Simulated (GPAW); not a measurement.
# Calculated records

## A GW chain in GPAW: GeS

The cell holds 4 atoms: 2 Ge and 2 S. Cell: a = 3.646 Å, b = 4.299 Å, c = 13.700 Å, α = 90.0°, β = 90.0°, γ = 90.0°. It derives from GeS. Vacuum lies along c.

```
method               : DFT, PBE, plane waves, PAW (and 1 further level or step)
program              : GPAW 26.7.0
settings of one run  : cutoff 450 eV, GPAW PAW setups 1.2.1 data release, 8×6×1 k-mesh, nbands 236
cost                 : 4 runs, 6.2 min in all on 8 MPI ranks of AMD EPYC 7R43, shared host (the runs of this entry)
notes                :  Limits: no spin-orbit coupling. Bands and cutoff are finite, so the gap is not at the basis limit. The miss can reach some tenths of an eV and take either sign; the mesh is an error of its own. Mesh or cutoff lie under what a gap needs, so these runs test behaviour and cost; their gaps are not to be quoted.
PBE gap              : 1.44 eV, direct
G0W0 gap on the mesh : 2.36 eV
GW settings          : 8×6×1 mesh, 105 bands, screening to 36 eV, full frequency, Hilbert transform
known limits         : not at the basis limit; no spin-orbit coupling
```

G0W0 moves the gap on the mesh from 1.44 eV to 2.36 eV (+0.92 eV), with Z of 0.74 and 0.77 at the edges. Only 1 of the mesh's irreducible points was corrected, so a valley elsewhere could overtake.

[Paths, hosts, dates, memory and timing lines, banners, echoed tables and standing remarks are left out of the program output.]

[Logs are printed without paths, hosts, clocks, repeated set-up lines and the standing remarks that a program may print on its own settings, such as how far it seeks lower states.]

[Runs of the session that timed out or met a known fault of the program may be left out.]

[Hosts, paths, dates, database ids (printed as entryN), source tags and the programs' standing remarks are cut or masked in the printed files.]
